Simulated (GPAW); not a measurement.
# K2S (Cmcm): the K K absorption edge, part 2 of 5

What does one-electron theory with a core hole give for the K K edge of K2S (Cmcm)?

GPAW 26.7.0; X-ray absorption from dipole matrix elements to empty bands, plane-wave PAW RPBE.

So far. Step 2 (The field without a hole): The mesh shows a gap of 3.05 eV, so the hole is first treated in a charged cell, without the excited electron. Step 3 (Spectrum without a core hole, K atom 1): Main maxima below 28 eV (height): 3.6 eV (2.17), 9.3 eV (0.88), 16.3 eV (1.39) and 24.3 eV (0.97). A K edge sees empty p states on the absorber.

## Step 4: Spectrum without a core hole, K atom 3

This cheap baseline ignores the attraction of the hole: it shows the absorber's empty states as they are in the ground state. The data set with a hole of occupation 0 only carries the core orbital.

The absorber has 1 S at 2.77 Å, 2 S at 3.02 Å and 2 S at 3.26 Å (distorted trigonal bipyramidal, site symmetry m2m).

Input file xas.py:

```python
import numpy as np
from ase import Atoms
from ase.parallel import parprint, paropen
from gpaw import GPAW, PW, FermiDirac, Mixer, MixerDif, setup_paths
from gpaw.test import gen
setup_paths.insert(0, '.')
gen('K', name='nch1s', xcname='RPBE', corehole=(1, 0, 0), write_xml=True)
from gpaw.mpi import world
world.barrier()

atoms = Atoms('K4S2',
    cell=[[2.54698, -4.3858, 0],
     [2.54698, 4.3858, 0],
     [0, 0, 6.5294]],
    scaled_positions=[[0, 0, 0.5],
     [0, 0, 0],
     [0.657, 0.343, 0.75],
     [0.343, 0.657, 0.25],
     [0.341, 0.659, 0.75],
     [0.659, 0.341, 0.25]],
    pbc=True)
atoms.calc = calc = GPAW(legacy_gpaw=True, mode=PW(430), xc='RPBE', setups={2: 'nch1s'},
    kpts={'size': (6, 6, 4), 'gamma': True}, occupations=FermiDirac(0.02),
    charge=0, mixer=Mixer(0.1, 5, 50), maxiter=150,
    convergence={'density': 0.0001}, txt='scf.txt')
energy = atoms.get_potential_energy() + calc.get_reference_energy()
ef = calc.get_fermi_level()
out = dict(energy=energy, fermi=ef, forces=atoms.get_forces().tolist())
parprint(f'all-electron energy {energy:.4f} eV, Fermi level {ef:.4f} eV')
ev = np.array([[calc.get_eigenvalues(k, s) for k in range(len(calc.get_ibz_k_points()))] for s in range(calc.get_number_of_spins())])
out['homo'], out['lumo'], out['counts'] = ev[ev < ef].max(), ev[ev > ef].min(), sorted(set((ev < ef).sum((0, 2)).tolist()))
out['filled'] = (ev[:, 0] < ef).sum(1).tolist()

from ase.units import Ha
from gpaw.xas import dipole_matrix_elements
nb = int(calc.get_number_of_electrons() / 2) + 90
top, nb = nb, nb + 8 + nb // 12
nscf = calc.fixed_density(kpts={'size': (5, 5, 4), 'gamma': True}, nbands=nb,
    convergence={'bands': top, 'eigenstates': 1e-5}, maxiter=60, txt='nscf.txt')
cell = atoms.cell.array
ops = [cell.T @ U.T @ np.linalg.inv(cell.T) for U in nscf.wfs.kd.symmetry.op_scc]
filled = [24]  # bands filled in the ground state, by spin
E = np.arange(-25, 34, 0.1)
fwhm = np.interp(E, [4, 25], [0.9, 3.5])
Y, X, zero, highest = 0, 0, 1e9, 1e9
for spin in range(nscf.get_number_of_spins()):
    wfs = nscf.wfs
    A = dipole_matrix_elements(wfs.setups[2])
    eps = np.zeros((wfs.kd.nibzkpts, nb))
    d = np.zeros((3, A.shape[1], wfs.kd.nibzkpts, nb), complex)
    for kpt in wfs.kpt_u:
        if kpt.s == spin and 2 in kpt.P_ani:
            eps[kpt.k] = kpt.eps_n * Ha
            d[:, :, kpt.k] = (kpt.weight * wfs.nspins / 2) ** 0.5 * np.inner(A, kpt.P_ani[2])
    world.sum(eps)
    world.sum(d)
    T = np.einsum('amkn,bmkn->abkn', d, d.conj()).real
    T = sum(np.einsum('ai,ijkn,bj->abkn', R, T, R) for R in ops) / len(ops)
    empty = np.ones_like(eps, bool) & (np.arange(nb) >= filled[spin])
    zero, highest = min(zero, eps[empty].min()), min(highest, eps[:, top - 1].min())
    lines = [(eps, T, empty)] if spin == 0 else lines + [(eps, T, empty)]
for eps, T, empty in lines:
    f = np.einsum('aakn->akn', T).reshape(3, -1)
    x = eps.ravel() - zero
    w = np.interp(x, E, fwhm) / 2.35482
    g = np.exp(-0.5 * ((E[:, None] - x) / w) ** 2) / (w * (2 * np.pi) ** 0.5)
    Y = Y + (f * empty.ravel()) @ g.T
    X = X + (f * ~empty.ravel()) @ g.T
out.update(E=E.round(2).tolist(), xas=Y.tolist(), xes=X.tolist(), zero=zero, valid=highest - zero, nk=len(eps), nb=nb)
for i in range(0, len(E), 10):
    parprint(f'{E[i]:7.2f}', *(f'{v:10.3e}' for v in Y[:, i]))
import json
with paropen('out.json', 'w') as f:
    json.dump(out, f)
```

Command:

```
$ OMP_NUM_THREADS=1 mpirun -n 4 gpaw python xas.py
```

Numbers of over 12 decimals in the logs are rounded to 6 here.

Output:

```text
Input parameters:
  convergence: {density: 0.0001}
  kpts: {gamma: True,
         size: (6, 6, 4)}
  maxiter: 150
  mixer: {backend: pulay,
          beta: 0.1,
          method: separate,
          nmaxold: 5,
          weight: 50}
  mode: {ecut: 430.0,
         name: pw}
  occupations: {fixmagmom: False,
                name: fermi-dirac,
                width: 0.02}
  setups: {2: nch1s}
  xc: RPBE

Initialize ...

[...]
*p    :     0.307732
*d    :     0.000000
--------------------------------

Diagonalizing with gridspacing h=0.050

state   all-electron     PAW
-------------------------------
3s:      -1.301172    -1.301750
3p:      -0.692268    -0.693562
*d:                    0.006500
*f:                    0.048921
-------------------------------
all-electron energy -87286.1621 eV, Fermi level 4.9047 eV
[...]
32.00  1.152e-06  1.218e-06  1.049e-06
  33.00  1.220e-06  1.213e-06  1.105e-06
[key lines of the parts left out:]
Converged after 17 iterations.
Dipole moment: (0.000000, -0.000000, 0.000000) |e|*Ang
Free energy:    -16.693904
Fermi level: 4.90473
```

The job ended after 71 s (4 MPI ranks of Arm Neoverse V2, shared host; peak memory 0.34 GiB; 4.7 min of CPU time).

The K K spectrum, K atom 3, no core hole (energy from the lowest empty level; intensity scaled to a mean of 1 over the first 20 eV; polarised curves are means over the symmetry-equivalent atoms):

| E (eV) | isotropic | ε ∥ x | ε ∥ y | ε ∥ z |
| --- | --- | --- | --- | --- |
| -2.0 | 0.00 | 0.00 | 0.00 | 0.00 |
| -1.4 | 0.00 | 0.00 | 0.00 | 0.00 |
| -0.8 | 0.00 | 0.00 | 0.00 | 0.00 |
| -0.2 | 0.00 | 0.00 | 0.01 | 0.00 |
| 0.4 | 0.07 | 0.09 | 0.11 | 0.01 |
| 1.0 | 0.25 | 0.34 | 0.34 | 0.06 |
| 1.6 | 0.62 | 0.74 | 0.76 | 0.36 |
| 2.2 | 1.23 | 1.51 | 1.28 | 0.89 |
| 2.8 | 1.24 | 1.42 | 1.18 | 1.13 |
| 3.4 | 1.20 | 1.25 | 1.12 | 1.22 |
| 4.0 | 1.05 | 1.07 | 0.87 | 1.19 |
| 4.6 | 0.83 | 0.78 | 0.56 | 1.14 |
| 5.2 | 0.69 | 0.58 | 0.41 | 1.08 |
| 5.8 | 0.62 | 0.56 | 0.39 | 0.90 |
| 6.4 | 0.75 | 0.91 | 0.53 | 0.80 |
| 7.0 | 0.96 | 1.19 | 0.76 | 0.92 |
| 7.6 | 1.13 | 1.16 | 1.06 | 1.18 |
| 8.2 | 1.07 | 0.90 | 1.06 | 1.26 |
| 8.8 | 0.91 | 0.65 | 0.84 | 1.25 |
| 9.4 | 0.86 | 0.58 | 0.80 | 1.20 |
| 10.0 | 0.88 | 0.69 | 0.92 | 1.04 |
| 10.6 | 0.96 | 0.87 | 1.10 | 0.90 |
| 11.2 | 1.05 | 1.03 | 1.30 | 0.82 |
| 11.8 | 1.13 | 1.15 | 1.46 | 0.79 |
| 12.4 | 1.18 | 1.21 | 1.47 | 0.87 |
| 13.0 | 1.19 | 1.23 | 1.33 | 1.02 |
| 13.6 | 1.22 | 1.31 | 1.26 | 1.07 |
| 14.2 | 1.26 | 1.47 | 1.32 | 1.01 |
| 14.8 | 1.30 | 1.58 | 1.39 | 0.93 |
| 15.4 | 1.30 | 1.57 | 1.37 | 0.96 |
| 16.0 | 1.27 | 1.44 | 1.24 | 1.14 |
| 16.6 | 1.24 | 1.26 | 1.06 | 1.40 |
| 17.2 | 1.20 | 1.08 | 0.90 | 1.61 |
| 17.8 | 1.15 | 0.95 | 0.82 | 1.67 |
| 18.4 | 1.10 | 0.91 | 0.81 | 1.58 |
| 19.0 | 1.08 | 0.95 | 0.88 | 1.41 |
| 19.6 | 1.09 | 1.06 | 0.98 | 1.24 |
| 20.2 | 1.12 | 1.17 | 1.09 | 1.12 |
| 20.8 | 1.16 | 1.24 | 1.18 | 1.05 |
| 21.4 | 1.18 | 1.27 | 1.24 | 1.03 |
| 22.0 | 1.18 | 1.26 | 1.27 | 1.01 |
| 22.6 | 1.16 | 1.22 | 1.27 | 0.99 |
| 23.2 | 1.13 | 1.17 | 1.25 | 0.95 |
| 23.8 | 1.08 | 1.11 | 1.22 | 0.91 |
| 24.4 | 1.04 | 1.05 | 1.19 | 0.89 |
| 25.0 | 1.02 | 1.02 | 1.18 | 0.88 |
| 25.6 | 1.03 | 1.00 | 1.18 | 0.90 |
| 26.2 | 1.04 | 1.00 | 1.18 | 0.93 |
| 26.8 | 1.05 | 1.00 | 1.19 | 0.96 |
| 27.4 | 1.05 | 0.99 | 1.18 | 0.99 |
| 28.0 | 1.05 | 0.98 | 1.16 | 1.00 |
| 28.6 | 1.04 | 0.96 | 1.14 | 1.02 |

Main maxima below 28 eV (height): 2.5 eV (1.28), 7.8 eV (1.14), 15.1 eV (1.31) and 21.7 eV (1.18). 

The same matrix elements for filled bands give the K K emission of K atom 3 (ground-state approximation; energy from the lowest empty level, largest value 1):

| E (eV) | emission |
| --- | --- |
| -24.00 | 0.00 |
| -23.25 | 0.00 |
| -22.50 | 0.00 |
| -21.75 | 0.00 |
| -21.00 | 0.00 |
| -20.25 | 0.00 |
| -19.50 | 0.00 |
| -18.75 | 0.00 |
| -18.00 | 0.00 |
| -17.25 | 0.05 |
| -16.50 | 0.40 |
| -15.75 | 0.89 |
| -15.00 | 0.06 |
| -14.25 | 0.00 |
| -13.50 | 0.02 |
| -12.75 | 0.03 |
| -12.00 | 0.00 |
| -11.25 | 0.00 |
| -10.50 | 0.00 |
| -9.75 | 0.00 |
| -9.00 | 0.00 |
| -8.25 | 0.00 |
| -7.50 | 0.00 |
| -6.75 | 0.00 |
| -6.00 | 0.00 |
| -5.25 | 0.00 |
| -4.50 | 0.01 |
| -3.75 | 0.02 |
| -3.00 | 0.00 |
| -2.25 | 0.00 |
| -1.50 | 0.00 |
| -0.75 | 0.00 |
| 0.00 | 0.00 |
| 0.75 | 0.00 |
| 1.50 | 0.00 |
| 2.25 | 0.00 |
| 3.00 | 0.00 |

Emission maxima: -16.0 eV (1.00).

## Step 5: Reference energy of the supercell

The photon energy needs a difference of total energies, so the cell and mesh of the coming hole run are first run without a hole.

Input file scf.py:

```python
import numpy as np
from ase import Atoms
from ase.parallel import parprint, paropen
from gpaw import GPAW, PW, FermiDirac, Mixer, MixerDif, setup_paths
from gpaw.test import gen
setup_paths.insert(0, '.')
gen('K', name='nch1s', xcname='RPBE', corehole=(1, 0, 0), write_xml=True)
from gpaw.mpi import world
world.barrier()

atoms = Atoms('K12S6',
    cell=[[2.54698, 4.3858, -6.5294],
     [2.54698, -4.3858, -6.5294],
     [-5.09396, 0, -6.5294]],
    scaled_positions=[[0.83333333, 0.83333333, 0.83333333],
     [0.16666667, 0.16666667, 0.16666667],
     [0.5, 0.5, 0.5],
     [0, 0, 0],
     [0.33333333, 0.33333333, 0.33333333],
     [0.66666667, 0.66666667, 0.66666667],
     [0.75966667, 0.07366667, 0.41666667],
     [0.093, 0.407, 0.75],
     [0.42633333, 0.74033333, 0.08333333],
     [0.24033333, 0.92633333, 0.58333333],
     [0.57366667, 0.25966667, 0.91666667],
     [0.907, 0.593, 0.25],
     [0.07566667, 0.75766667, 0.41666667],
     [0.409, 0.091, 0.75],
     [0.74233333, 0.42433333, 0.08333333],
     [0.92433333, 0.24233333, 0.58333333],
     [0.25766667, 0.57566667, 0.91666667],
     [0.591, 0.909, 0.25]],
    pbc=True)
atoms.calc = calc = GPAW(legacy_gpaw=True, mode=PW(430), xc='RPBE', setups={0: 'nch1s'},
    kpts={'size': (3, 3, 3), 'gamma': True}, occupations=FermiDirac(0.02),
    charge=0, mixer=Mixer(0.1, 5, 50), maxiter=150,
    convergence={'density': 0.0001}, txt='scf.txt')
energy = atoms.get_potential_energy() + calc.get_reference_energy()
ef = calc.get_fermi_level()
out = dict(energy=energy, fermi=ef, forces=atoms.get_forces().tolist())
parprint(f'all-electron energy {energy:.4f} eV, Fermi level {ef:.4f} eV')
ev = np.array([[calc.get_eigenvalues(k, s) for k in range(len(calc.get_ibz_k_points()))] for s in range(calc.get_number_of_spins())])
out['homo'], out['lumo'], out['counts'] = ev[ev < ef].max(), ev[ev > ef].min(), sorted(set((ev < ef).sum((0, 2)).tolist()))
out['filled'] = (ev[:, 0] < ef).sum(1).tolist()
import json
with paropen('out.json', 'w') as f:
    json.dump(out, f)
```

Command:

```
$ OMP_NUM_THREADS=1 mpirun -n 4 gpaw python scf.py
```

Output:

```text
Input parameters:
  convergence: {density: 0.0001}
  kpts: {gamma: True,
         size: (3, 3, 3)}
  maxiter: 150
  mixer: {backend: pulay,
          beta: 0.1,
          method: separate,
          nmaxold: 5,
          weight: 50}
  mode: {ecut: 430.0,
         name: pw}
  occupations: {fixmagmom: False,
                name: fermi-dirac,
                width: 0.02}
  setups: {0: nch1s}
  xc: RPBE

Initialize ...

[...]
3s(2) :    -1.301172     0.977342
4s(1) :    -0.083667     0.996825
3p(6) :    -0.692268     0.725207
*p    :     0.307732
*d    :     0.000000
--------------------------------

Diagonalizing with gridspacing h=0.050

state   all-electron     PAW
-------------------------------
3s:      -1.301172    -1.301750
3p:      -0.692268    -0.693562
*d:                    0.006500
*f:                    0.048921
-------------------------------
all-electron energy -261858.4887 eV, Fermi level 4.9048 eV
[key lines of the parts left out:]
Converged after 17 iterations.
Dipole moment: (0.000000, -0.000000, 0.000000) |e|*Ang
Free energy:    -50.085061
Fermi level: 4.90481
```

It took 88 s on 4 MPI ranks; peak memory 0.38 GiB.

Reference energy: -261858.489 eV with the cores included.

(Part 2 of 5 ends here.)

[Banner, clock and machine lines of the logs are left out without a mark of their own.]

[Logs are printed without paths, hosts, clocks, repeated set-up lines and the standing remarks that a program may print on its own settings, such as how far it seeks lower states.]

[Hosts, paths, dates, database ids (printed as entryN), source tags and the programs' standing remarks are cut or masked in the printed files.]

[Lists of maxima count a maximum above −3 eV only where it reaches 4 % of the highest in the window and stands out from its surroundings by 2 % of it (1.5 % where it reaches 55 %); shoulders and weaker maxima are passed over, and of the rest the first, up to two pre-edge ones and the few strongest are named.]
